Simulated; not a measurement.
**What do other settings change for glassy Na2Si4O9 (165 atoms)?**

Density of this cell: 2.38 g/cm³. The cell holds 165 atoms: 22 Na, 99 O and 44 Si. Cell: a = 13.239 Å, b = 13.239 Å, c = 13.239 Å, α = 90.0°, β = 90.0°, γ = 90.0°. 165 atoms (22 Na, 99 O, 44 Si) placed at random at 2.38 g/cm³, melted at 4500 K for 20 ps at fixed volume with the Morse and Coulomb pair potential with partial charges (Pedone, Malavasi, Menziani, Cormack and Segre, J. Phys. Chem. B 110, 11780 (2006)). Quenched from 4500 K to 300 K at 20 K/ps and fixed volume, held 5 ps. The starting density is a measured one.

Geometry: as built.

Reference run: Kohn-Sham DFT, PBE, PAW (set soft_2), plane waves, cutoff 420 eV, Γ point, fermi-dirac smearing of 0.025 eV.

- r.m.s. force component: 1.349 eV/Å
- pressure: 5.25 GPa
- gap (highest filled to lowest empty level): 2.552 eV
- SCF cycles: 10
- time: 7.3 s on 1 × NVIDIA H100 80GB HBM3 with 6 threads of AMD EPYC 7R13 (Zen 3), shared host

Q: Estimate how much each variant changes the results, and its time and memory.
- functional HSE06
- functional r2SCAN (500 eV)
- functional LDA
- functional PBE0
- functional PBEsol
- functional B3LYP
- basis.precision = "f64", scf.eigensolver.kind = "davidson" and scf.occupations.width = 0.3

Each row is set against the plane-wave reference (Kohn-Sham DFT, PBE, PAW (set soft_2), plane waves; r.m.s. force component 1.35 eV/Å). Energies are set beside the reference only for runs with its functional, potentials and electron count. Times are for 1 × NVIDIA H100 80GB HBM3 with 6 threads of AMD EPYC 7R13 (Zen 3), shared host. The reference's time includes grids, which some other runs skip.

```tsv
run	Δ force, r.m.s. (meV/Å)	share of r.m.s. force (%)	Δ energy (meV/atom)	Δ pressure (GPa)	Δ gap (eV)	cycles	time	host memory (GiB)	planned on the GPU (GiB)
reference	-	-	-	-	-	10	7.3 s	1.3	6.4
functional HSE06	169	12.5	-	-4.17	1.56	17	2 min	8.1	8.2
functional r2SCAN (500 eV)	133	9.88	-	-4.25	0.552	10	8.1 s	1.7	7.6
functional LDA	167	12.4	-	-6.19	-0.134	11	6.6 s	1.3	6.4
functional PBE0	172	12.8	-	-4.26	2.32	17	1.9 min	8.1	8.2
functional PBEsol	58.9	4.37	-	-2.35	-0.0169	10	5.7 s	1.3	6.4
functional B3LYP	151	11.2	-	-2.93	1.87	17	2 min	8.1	8.2
basis.precision = "f64", scf.eigensolver.kind = "davidson" and scf.occupations.width = 0.3	10.1	0.750	-0.193	0.0193	0.0785	10	6.9 s	1.5	7
```

Among the changes of functional, dispersion, potentials or spin set against this reference, functional PBE0 moves the forces most, by 172 meV/Å r.m.s. (13 %). The setting basis.precision = "f64", scf.eigensolver.kind = "davidson" and scf.occupations.width = 0.3 changes forces by 10 meV/Å r.m.s. The gap changes by +1.56 eV with HSE06. 

[Logs are printed without paths, hosts, clocks, repeated set-up lines and the standing remarks that a program may print on its own settings, such as how far it seeks lower states.]

[Hosts, paths, dates, database ids (printed as entryN), source tags and the programs' standing remarks are cut or masked in the printed files.]
